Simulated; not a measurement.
## Where Ac_i (6-fold void) puts its levels in the gap of AcCl3 (P6_3/m)

Aim: at which Fermi levels does Ac_i (6-fold void) in AcCl3 (P6_3/m) change its charge? The model is a cell of 48 host atoms with 1 Ac put in.

Program: an electronic-structure code. Level of theory: place-levels on PBEsol runs: charge-transition levels and formation energies with image-charge correction and potential alignment at the atomic sites. Results are calculated unless marked as measured.

## 1. Set-up

The cell holds 49 atoms: 13 Ac and 36 Cl. Its edges and angles: a = 13.170 Å, b = 13.170 Å, c = 8.994 Å, α = 90.0°, β = 90.0°, γ = 120.0°. It derives from AcCl3 (space group P6_3/m). Nearest the centre at fractional (0.000, 0.000, 0.250): Ac49 at 0.00 Å, Cl12 at 2.92 Å, Cl9 at 2.92 Å, Cl13 at 2.92 Å, Cl16 at 2.92 Å, Cl19 at 2.92 Å, Cl24 at 2.92 Å, Cl36 at 4.32 Å.

Structure file:

```xyz
49
Lattice="11.4055 6.5849 0.0000 -11.4055 6.5849 0.0000 0.0000 0.0000 8.9940" Properties=species:S:1:pos:R:3 pbc="T T T"
Ac   -3.8018    2.1950    3.3728
Ac    3.8018    2.1950    3.3728
Ac    0.0000    8.7799    3.3728
Ac   -7.6036    4.3900    1.1243
Ac    0.0000    4.3900    1.1243
Ac    7.6036    4.3900    1.1243
Cl   -5.6104    4.5883    3.3728
Cl    1.9933    4.5883    3.3728
Cl   -1.8085   11.1733    3.3728
Cl   -2.9770    4.0204    1.1243
Cl    4.6267    4.0204    1.1243
Cl    0.8248   10.6054    1.1243
Cl    1.8085    1.9966    1.1243
Cl   -1.9933    8.5816    1.1243
Cl    5.6104    8.5816    1.1243
Cl   -0.8248    2.5645    3.3728
Cl   -4.6267    9.1495    3.3728
Cl    2.9770    9.1495    3.3728
Cl   -8.7721    6.0170    3.3728
Cl   -1.1684    6.0170    3.3728
Cl    6.4352    6.0170    3.3728
Cl   -6.4352    7.1529    1.1243
Cl    1.1684    7.1529    1.1243
Cl    8.7721    7.1529    1.1243
Ac   -3.8018    2.1950    7.8698
Ac    3.8018    2.1950    7.8698
Ac    0.0000    8.7799    7.8698
Ac   -7.6036    4.3900    5.6213
Ac    0.0000    4.3900    5.6213
Ac    7.6036    4.3900    5.6213
Cl   -5.6104    4.5883    7.8698
Cl    1.9933    4.5883    7.8698
Cl   -1.8085   11.1733    7.8698
Cl   -2.9770    4.0204    5.6213
Cl    4.6267    4.0204    5.6213
Cl    0.8248   10.6054    5.6213
Cl    1.8085    1.9966    5.6213
Cl   -1.9933    8.5816    5.6213
Cl    5.6104    8.5816    5.6213
Cl   -0.8248    2.5645    7.8698
Cl   -4.6267    9.1495    7.8698
Cl    2.9770    9.1495    7.8698
Cl   -8.7721    6.0170    7.8698
Cl   -1.1684    6.0170    7.8698
Cl    6.4352    6.0170    7.8698
Cl   -6.4352    7.1529    5.6213
Cl    1.1684    7.1529    5.6213
Cl    8.7721    7.1529    5.6213
Ac    0.0000    0.0000    2.2485
```

The host's dielectric constants go in as inputs: (3.43, 3.43, 3.72) for the electrons alone, (7.27, 7.27, 9.66) with the ions, from a response run on this crystal (DFPT, PBEsol) at that run's own cell.

The cell's shortest repeat is 9.0 Å.

## 2. Charge states

Levels follow from differences of total energies between charge states, each relaxed by itself.

The atoms start from small random displacements, which break the site symmetry. Forces are taken at one point at (¼, ¼, ¼). The cell holds 1 electron fewer than the neutral one, with a uniform background that keeps it neutral on the whole.

The sampling was tested on the host first: at the k-points planned (1x1x1 shifted 0.25 0.25 0.25) its energy lies 0.000 eV an atom from the dense-mesh value, under the bound of 0.02 eV set for this test; that bounds the host's error, not the defect's.

One of the inputs; charge, spin and start change from state to state.

qp1.relax/input.yaml

```yaml
crystal:
  lattice:
    - [11.40546705, 6.58494953, 0.0]
    - [-11.4054671, 6.58494944, 0.0]
    - [0.0, 0.0, 4.49702315]
  atoms:
    - { symbol: Ac, position: [0.0, 0.33333333, 0.75] }
    - { symbol: Ac, position: [0.33333333, 0.0, 0.75] }
    - { symbol: Ac, position: [0.66666667, 0.66666667, 0.75] }
    - { symbol: Ac, position: [0.0, 0.66666667, 0.25] }
    - { symbol: Ac, position: [0.33333333, 0.33333333, 0.25] }
    - { symbol: Ac, position: [0.66666667, 0.0, 0.25] }
    - { symbol: Cl, position: [0.10244526, 0.59434648, 0.75] }
    - { symbol: Cl, position: [0.43577859, 0.26101315, 0.75] }
    - { symbol: Cl, position: [0.76911192, 0.92767981, 0.75] }
    - { symbol: Cl, position: [0.17476544, 0.43577859, 0.25] }
    - { symbol: Cl, position: [0.50809878, 0.10244526, 0.25] }
    - { symbol: Cl, position: [0.84143211, 0.76911192, 0.25] }
    - { symbol: Cl, position: [0.23088808, 0.07232019, 0.25] }
    - { symbol: Cl, position: [0.56422141, 0.73898685, 0.25] }
    - { symbol: Cl, position: [0.89755474, 0.40565352, 0.25] }
    - { symbol: Cl, position: [0.15856789, 0.23088808, 0.75] }
    - { symbol: Cl, position: [0.49190122, 0.89755474, 0.75] }
    - { symbol: Cl, position: [0.82523456, 0.56422141, 0.75] }
    - { symbol: Cl, position: [0.07232019, 0.84143211, 0.75] }
    - { symbol: Cl, position: [0.40565352, 0.50809878, 0.75] }
    - { symbol: Cl, position: [0.73898685, 0.17476544, 0.75] }
    - { symbol: Cl, position: [0.26101315, 0.82523456, 0.25] }
    - { symbol: Cl, position: [0.59434648, 0.49190122, 0.25] }
    - { symbol: Cl, position: [0.92767981, 0.15856789, 0.25] }
  supercell: [1, 1, 2]
  defects: [{ interstitial: { symbol: Ac, position: [0.0, 0.0, 0.25] } }]
total_charge: 1
basis:
  ecutwfc: 420
  xc_grid: 2
hamiltonian:
  xc: pbesol
kpoints:
  mp_grid: { grid: [1, 1, 1], shift: [0.25, 0.25, 0.25] }
scf:
  occupations: { method: fixed }
  max_iter: 80
output:
  forces: true
  charged_corrections: { epsilon: [3.43, 3.43, 3.72], static_epsilon: [7.27, 7.27, 9.66] }
relax:
  f_tol: 0.02
  max_steps: 80
  random_displacement: { seed: 712 }
checkpoint:
  write: "../qp1.relax.run"
  compress: false
  write_wavefunctions: true
  write_every: 100000
```

Command:

```sh
$ dft run input.yaml --threads 4 --pin off --max-ram 7536MiB --backend cpu --events-out ev --progress --plain --runs-dir out
```

The run of this state that the levels use, under PBEsol:

qp1.point/input.yaml

```yaml
crystal:
  checkpoint: "../qp1.relax.run"
  host: checkpoint
total_charge: 1
basis:
  ecutwfc: 420
  xc_grid: 2
hamiltonian:
  xc: pbesol
kpoints:
  mp_grid: { grid: [1, 1, 1], shift: [0.25, 0.25, 0.25] }
scf:
  occupations: { method: fixed }
  max_iter: 80
output:
  forces: true
  eigenvalues: true
  charged_corrections:
    epsilon: [3.43, 3.43, 3.72]
    static_epsilon: [7.27, 7.27, 9.66]
    defect_position: [0.0, 0.0, 0.25]
  eigenstates: { localisation: true }
  populations: true
  band_densities: [{ bands: [v1, v1] }, { bands: [c1, c1] }]
  write_density: true
  write_potential: true
  volumetric_format: npy
  elf: true
checkpoint:
  read: "../qp1.relax.run"
  write: "../qp1.point.run"
  compress: false
  write_wavefunctions: false
  write_every: 100000
```

Relaxations under PBEsol at one point at (¼, ¼, ¼); times on 4 threads of Arm Neoverse V2, shared host:

| charge | moment (μB) | occupations | outcome | steps | largest displacement against the far atoms (Å) | time |
| --- | --- | --- | --- | --- | --- | --- |
| 0 | 1 | fixed | converged | 7 | 0.13 | 6.3 min |
| +1 | 0 | fixed | converged | 9 | 0.13 | 3.2 min |
| +2 | 1 | fixed | converged | 6 | 0.15 | 4.6 min |
| +3 | 0 | fixed | converged | 9 | 1.11 | 3 min |
| +1 | 2 | fixed | converged | 5 | 0.06 | 3.4 min |

Single points under PBEsol at one point at (¼, ¼, ¼); times on 4 threads of Arm Neoverse V2, shared host:

| charge | moment (μB) | occupations | outcome | time |
| --- | --- | --- | --- | --- |
| 0 | 1 | fixed | converged | 41 s |
| +1 | 0 | fixed | converged | 21 s |
| +2 | 1 | fixed | converged | 41 s |
| +3 | 0 | fixed | converged | 18 s |
| +1 | 2 | fixed | converged | 46 s |

Distances (Å) from Ac49 to the nearest atoms after relaxation with PBEsol:

| charge | moment (μB) | 1. | 2. | 3. | 4. | 5. | 6. |
| --- | --- | --- | --- | --- | --- | --- | --- |
| 0 | 1 | Cl 2.97 | Cl 2.97 | Cl 2.98 | Cl 2.98 | Cl 2.99 | Cl 2.99 |
| +1 | 0 | Cl 2.94 | Cl 2.94 | Cl 2.95 | Cl 2.95 | Cl 2.95 | Cl 2.95 |
| +1 | 2 | Cl 2.96 | Cl 2.96 | Cl 2.96 | Cl 2.97 | Cl 2.97 | Cl 2.97 |
| +2 | 1 | Cl 2.92 | Cl 2.92 | Cl 2.92 | Cl 2.92 | Cl 2.92 | Cl 2.93 |
| +3 | 0 | Cl 2.88 | Cl 2.88 | Cl 2.88 | Cl 3.13 | Cl 3.14 | Cl 3.14 |

## 3. place-levels, PBEsol

A charged cell interacts with its images and the background, and its potential has another zero than the host's. place-levels removes the first by a point-charge model, screened by the static dielectric constant since the ions have relaxed around the charge, and the second by comparing potentials at atoms far from the defect.

The host is a run of the defect-free crystal in the same cutoffs, grids and k-points, so that basis and sampling errors cancel in part in the differences. Its band edges come from a run of the primitive cell that searches the zone for them. The host is run in a cell of 24 atoms on a matching mesh. Chemical potentials are energies per atom of Ac (Fm-3m), run with the same functional and cutoff.

levels.point.yaml

```yaml
host:
  run: host.point.run
  levels_from: { run: edges.point.run }
states: [q0_M1.point.run, qp1.point.run, qp2_M1.point.run, qp3.point.run, qp1_M2.point.run]
geometry_from:
  q0_M1.point.run: q0_M1.relax.run
  qp1.point.run: qp1.relax.run
  qp2_M1.point.run: qp2_M1.relax.run
  qp3.point.run: qp3.relax.run
  qp1_M2.point.run: qp1_M2.relax.run
  host.point.run: host.relax.run
chemical_potentials:
  Ac:
    energy: -15858.34935
    dataset: <sha256 of the dataset>
epsilon: [3.43, 3.43, 3.72]
static_epsilon: [7.27, 7.27, 9.66]
vertical:
  - { from: qp1.point.run, to: qp1.point_neutral.run }
  - { from: qp2_M1.point.run, to: qp2_M1.point_neutral.run }
  - { from: qp3.point.run, to: qp3.point_neutral.run }
  - { from: qp1_M2.point.run, to: qp1_M2.point_neutral.run }
```

Command:

```sh
$ dft place-levels levels.point.yaml -- --threads 4 --pin off --max-ram 7536MiB
```

Numbers of over 12 decimals in the logs are rounded to 6 here.

What it wrote:

```text
[... repeated set-up lines and file paths are left out, and long positions are rounded to six places ...]
(+3/+2) 4.202 eV above the valence edge, 0.741 eV under the conduction edge; not on the lower envelope
(+2/+1) 3.896 eV above the valence edge, 1.047 eV under the conduction edge; not on the lower envelope
(+1/0) 4.636 eV above the valence edge, 0.306 eV under the conduction edge
(+3/+1) 4.049 eV above the valence edge, 0.894 eV under the conduction edge: charges between them are lowest nowhere
formation energy of charge +3: -10.106 eV with the Fermi level at the valence edge
formation energy of charge +2: -5.904 eV with the Fermi level at the valence edge
formation energy of charge +1: -2.008 eV with the Fermi level at the valence edge
formation energy of charge 0: +2.628 eV with the Fermi level at the valence edge
vertical +1 to 0: no energy, since no alignment is typed
  the change from vertical[0].from (qp1.point.run) to vertical[0].to (qp1.point_neutral.run): by its spins about the atoms it stands at 0.999 0.999 0.250, with an rms radius of about 3.4 Å (2.1 2.1 1.7 Å across the planes of the cell's vectors); [...]
vertical +2 to 0: no energy, since no alignment is typed
  the change from vertical[1].from (qp2_M1.point.run) to vertical[1].to (qp2_M1.point_neutral.run): by its potential at epsilon [3.43, 3.43, 3.72] it stands at 0.000 1.000 0.250, with an rms radius of about 4.3 Å (2.7 2.7 1.9 Å across the planes of the cell's [...]
vertical +3 to 0: no energy, since no alignment is typed
  the change from vertical[2].from (qp3.point.run) to vertical[2].to (qp3.point_neutral.run): by its potential at epsilon [3.43, 3.43, 3.72] it stands at 0.015 0.963 0.125, with an rms radius of about 5.7 Å (3.6 3.5 2.7 Å across the planes of the cell's [...]
[...]
of states[2] (qp2_M1.point.run): it parts from the run at its places by a charge that spreads by about 2.7 Å along one vector (2 Å or more is wide), by its potential at epsilon [3.43, 3.43, 3.72], taken for that of held ions (one typed too small widens it), [...]
  of states[4] (qp1_M2.point.run): it parts from the run at its places by a charge that spreads by about 2.5 Å along one vector (2 Å or more is wide), by the spins about the atoms, where the cell does not tell a trapped carrier from a band state. [...]
  of states[0] (q0_M1.point.run): its displacements don't fall off away from the defect: farther atoms stand 0.056 Å off the host's places. [...]
  of states[1] (qp1.point.run): it parts from the run at its places by a charge that spreads by about 1.7 Å along one vector (1.6 Å or more is wide), by the spins about the atoms, where the cell does not tell a trapped carrier from a band state. [...]
  of vertical[0].from (qp1.point.run): its displacements don't fall off away from the defect: farther atoms stand 0.051 Å off the host's places. [...]
  of vertical[0].to (qp1.point_neutral.run): its displacements don't fall off away from the defect: farther atoms stand 0.051 Å off the host's places. [...]
  of vertical[1].from (qp2_M1.point.run): its displacements don't fall off away from the defect: farther atoms stand 0.054 Å off the host's places. [...]
  of vertical[1].to (qp2_M1.point_neutral.run): its displacements don't fall off away from the defect: farther atoms stand 0.054 Å off the host's places. [...]
  of vertical[2].from (qp3.point.run): its displacements don't fall off away from the defect: farther atoms stand 0.076 Å off the host's places. [...]
  of vertical[2].to (qp3.point_neutral.run): its displacements don't fall off away from the defect: farther atoms stand 0.076 Å off the host's places. [...]
  of vertical[3].from (qp1_M2.point.run): its displacements don't fall off away from the defect: farther atoms stand 0.054 Å off the host's places. [...]
  of vertical[3].to (qp1_M2.point_neutral.run): its displacements don't fall off away from the defect: farther atoms stand 0.054 Å off the host's places. [...]
```

Elapsed: 0.4 s, on 4 threads of Arm Neoverse V2, shared host.

Levels between the charges placed, in eV above the valence top:

|  | gap (eV) | (+3/+2) | (+2/+1) | (+1/0) |
| --- | --- | --- | --- | --- |
| PBEsol | 4.94 | 4.20 | 3.90 | 4.64 |

Corrections by state:

| charge | moment (μB) | image terms and alignment (eV) | band filling (eV) | ε used | over the lowest of its charge, as the program ranks them, band filling apart (eV) |
| --- | --- | --- | --- | --- | --- |
| +3 | 0.0 | 3.170 | - | principal values (7.27, 7.27, 9.66) | 0.000 |
| +2 | 1.0 | 1.968 | - | principal values (7.27, 7.27, 9.66) | 0.000 |
| +1 | 2.0 | 0.774 | - | principal values (7.27, 7.27, 9.66) | 0.000 |
| 0 | 1.0 | 0.000 | - | - | 0.000 |
| +1 | 0.0 | 0.755 | - | principal values (7.27, 7.27, 9.66) | 0.218 |

The charged structures listed were also run neutral, and place-levels reads from each pair, by the potential or the spins, how wide the charge is by which they differ; that can be the carrier of either run.

| charge | rms radius (Å) | spread where it is widest against the cell (Å) | wide from (Å) | reading |
| --- | --- | --- | --- | --- |
| +3 | 5.7 | 3.57 | 1.98 | wide |
| +2 | 4.3 | 2.75 | 1.98 | wide |
| +1 | 3.8 | 2.49 | 1.98 | wide |

The neutral runs of these pairs need not share the spin of the lowest neutral state, and very wide values only mean spread over the cell.

From the program's caveats on the states, each cut to its opening words:

- charge +3: it parts from the run at its places by a charge that spreads by about 3.6 Å along one vector (2 Å or more is wide), by its potential at epsilon [3.43, 3.43, [...]
- charge +3: its alignment with the host at atomic sites is doubtful: the mean over the far sites moves by +0.1381 eV from their farther parts to their nearer, more than [...]
- charge +3: the far atoms show a dipole or second moment of the defect's charge, for which the correction takes or leaves out 0.082 eV: further moments aren't read, and [...]
- charge +3: its displacements don't fall off away from the defect: farther atoms stand 0.076 Å off the host's places
- charge +2 (1 μB): it parts from the run at its places by a charge that spreads by about 2.7 Å along one vector (2 Å or more is wide), by its potential at epsilon [3.43, 3.43, [...]
- charge +2 (1 μB): its alignment with the host at atomic sites is doubtful: the mean over the far sites moves by +0.1073 eV from their farther parts to their nearer, more than [...]
- charge +2 (1 μB): the far atoms show a dipole or second moment of the defect's charge, for which the correction takes or leaves out 0.108 eV: further moments aren't read, and [...]
- charge +2 (1 μB), +1 (2 μB): its displacements don't fall off away from the defect: farther atoms stand 0.054 Å off the host's places
- charge +1 (2 μB): it parts from the run at its places by a charge that spreads by about 2.5 Å along one vector (2 Å or more is wide), by the spins about the atoms, where the [...]
- charge +1 (2 μB): its alignment with the host at atomic sites is doubtful: the mean over the far sites moves by +0.0689 eV from their farther parts to their nearer, more than [...]
- charge 0 (1 μB): its displacements don't fall off away from the defect: farther atoms stand 0.056 Å off the host's places
- charge +1: it parts from the run at its places by a charge that spreads by about 1.7 Å along one vector (1.6 Å or more is wide), by the spins about the atoms, where the [...]
- charge +1: its alignment with the host at atomic sites is doubtful: the mean over the far sites moves by +0.0747 eV from their farther parts to their nearer, more than [...]
- charge +1: its displacements don't fall off away from the defect: farther atoms stand 0.051 Å off the host's places

The host's formation energy from the elements is -2.584 eV per atom; it sets how far the chemical potentials can move.

Limit set by the element alone; other compounds of these elements are not counted. Chemical potentials from the elements' reference states: Ac 0.00 eV, Cl -3.44 eV. Formation energies (Ac-rich), with the Fermi level at the valence top and at the conduction bottom (gap 4.94 eV):

| charge | at valence top (eV) | at conduction bottom (eV) | correction included (eV) |
| --- | --- | --- | --- |
| +3 | -10.11 | 4.72 | 3.17 |
| +2 | -5.90 | 3.98 | 1.97 |
| +1 | -2.01 | 2.93 | 0.77 |
| 0 | 2.63 | 2.63 | 0.00 |

Fermi level (eV), lowest formation energy (eV) and a bar from the least value:
```
     0.00     -10.11 
     0.45      -8.76 ###
     0.90      -7.41 ######
     1.35      -6.07 ##########
     1.80      -4.72 #############
     2.24      -3.37 ################
     2.70      -2.01 ###################
     3.15      -0.67 ######################
     3.60       0.68 #########################
     4.04       2.03 #############################
     4.49       2.49 ##############################
     4.94       2.63 ##############################
```

Limit set by the element alone; other compounds of these elements are not counted. Chemical potentials from the elements' reference states: Cl 0.00 eV, Ac -10.33 eV. Formation energy by charge state (Cl-rich; gap 4.94 eV):

| charge | at valence top (eV) | at conduction bottom (eV) | correction included (eV) |
| --- | --- | --- | --- |
| +3 | 0.23 | 15.06 | 3.17 |
| +2 | 4.43 | 14.32 | 1.97 |
| +1 | 8.33 | 13.27 | 0.77 |
| 0 | 12.96 | 12.96 | 0.00 |

| Fermi level (eV) | lowest formation energy (eV) |
| --- | --- |
| 0.00 | 0.23 |
| 0.45 | 1.57 |
| 0.90 | 2.92 |
| 1.35 | 4.27 |
| 1.80 | 5.62 |
| 2.24 | 6.96 |
| 2.70 | 8.32 |
| 3.15 | 9.67 |
| 3.60 | 11.02 |
| 4.04 | 12.36 |
| 4.49 | 12.82 |
| 4.94 | 12.96 |

## 4. Outcome

```json
{"gap of the host": "4.94 eV (PBEsol)", "level (plus 3/plus 2)": "4.20 eV above the valence top, not a change between lowest states", "level (plus 2/plus 1)": "3.90 eV above the valence top, not a change between lowest states", "level (plus 1/0)": "4.64 eV above the valence top", "level (plus 3/plus 1)": "4.05 eV above the valence top", "lowest of the charges placed, just above the valence top (0.02 eV)": "+3", "lowest of the charges placed, just below the conduction bottom (0.02 eV)": "0", "lowest formation energy at mid-gap of the charges run, Ac-rich": "-2.69 eV", "lowest formation energy at mid-gap of the charges run, Cl-rich": "7.64 eV"}
```

What this shows: Of the charges placed (0, +1, +2 and +3), the lowest changes at 4.05 eV (+3/+1) and 4.64 eV (+1/0) above the valence top, in a gap of 4.94 eV. (+3/+1) and (+1/0) lie nearer to a band edge than the share of the finite-size correction in them (1.20 and 0.77 eV), and that correction holds for a localised charge alone. (+3/+1) passes over charge +2, which lies 0.15 eV above the two there; a lower structure or spin state of it, if missed, would change that. Charges above +3 and below 0 were not placed, so these runs say nothing of levels that involve them. States placed: +3 at 0 μB; +2 at 1 μB; +1 at 2 μB and 0 μB; 0 at 1 μB. Other spin states or structures, where not listed, weren't placed. Corrections reach 3.2 eV, so the cell is small for these charges and their levels are rough. At charge +3 the atom put in ends up to 1.1 Å from its starting place, so the name tells the start alone and the levels can join different sites. The program doubts the alignment of potentials for at least one state, a sign that the cell is small. Keep in mind: one k-point off the zone centre stands for the whole zone; the images are only 9.0 Å apart; PBEsol makes the gap too small and tends to spread out bound carriers; where a gas molecule sets a chemical potential or the host's formation energy, its binding is uncorrected; spin–orbit coupling, which can matter with heavy atoms, is left out.

[Logs are printed without paths, hosts, clocks, repeated set-up lines and the standing remarks that a program may print on its own settings, such as how far it seeks lower states.]

[Hosts, paths, dates, database ids (printed as entryN), source tags and the programs' standing remarks are cut or masked in the printed files.]

[Where a table of states has a column of steps, it counts the stored structures, which are thinned; the runs took as many ionic steps or more.]

[A defect's name tells the site on which it was built; relaxed atoms can leave that site.]

[For some hosts the program warned that the k-mesh of the response run may be too coarse for force constants and the static dielectric constant; such warnings are not shown here.]
